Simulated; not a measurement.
CsSnBr3 (Pm-3m), computed twice by G0W0.

```yaml
crystal:
  lattice:
    - [5.83901, 0.00000, 0.00000]
    - [0.00000, 5.83901, 0.00000]
    - [0.00000, 0.00000, 5.83901]
  atoms:
    - { symbol: Cs, position: [0.00000, 0.00000, 0.00000] }
    - { symbol: Sn, position: [0.50000, 0.50000, 0.50000] }
    - { symbol: Br, position: [0.50000, 0.00000, 0.50000] }
    - { symbol: Br, position: [0.50000, 0.50000, 0.00000] }
    - { symbol: Br, position: [0.00000, 0.50000, 0.50000] }
```

The cell and positions are those that the Materials Project relaxed with its own functionals (PBE, PBE+U or r2SCAN), kept fixed. Spin-orbit coupling is left out unless a run names it. PAW set soft_2, made with PBE.

The first (start PBE, 4×4×4 mesh, 507 empty bands, screening to 108 eV; 1 × NVIDIA H100 80GB HBM3 (shared by 6 runs) with 3 threads of AMD EPYC 7R13 (Zen 3), shared host) gave, on its mesh: starting gap 0.50 eV, G0W0 gap 1.01 eV, RPA ε∞ (mean) 23.60, 14 s.

**Question.** The second changes mesh from 4×4×4 to 2×2×2. What does it give?

It gave: starting gap 0.44 eV, G0W0 gap 1.04 eV, RPA ε∞ (mean) 160.25, 8.7 s. The G0W0 gap moves by +0.04 eV, −0.06 eV from the start and +0.09 eV from the correction. Σc changes by +0.88 eV at the valence top and −0.48 eV at the conduction bottom, and Σx − Vxc between them by +1.45 eV.

Limits: not at the basis limit; screening runs away on this mesh; no spin-orbit coupling; coarse k mesh.

[Paths, hosts, dates, memory and timing lines, banners, echoed tables and standing remarks are left out of the program output.]

[Logs are printed without paths, hosts, clocks, repeated set-up lines and the standing remarks that a program may print on its own settings, such as how far it seeks lower states.]

[Runs of the session that timed out or met a known fault of the program may be left out.]

[Cells called generated may have been cut or substituted from an entry of the Crystallography Open Database or the Materials Project.]

[Hosts, paths, dates, database ids (printed as entryN), source tags and the programs' standing remarks are cut or masked in the printed files.]
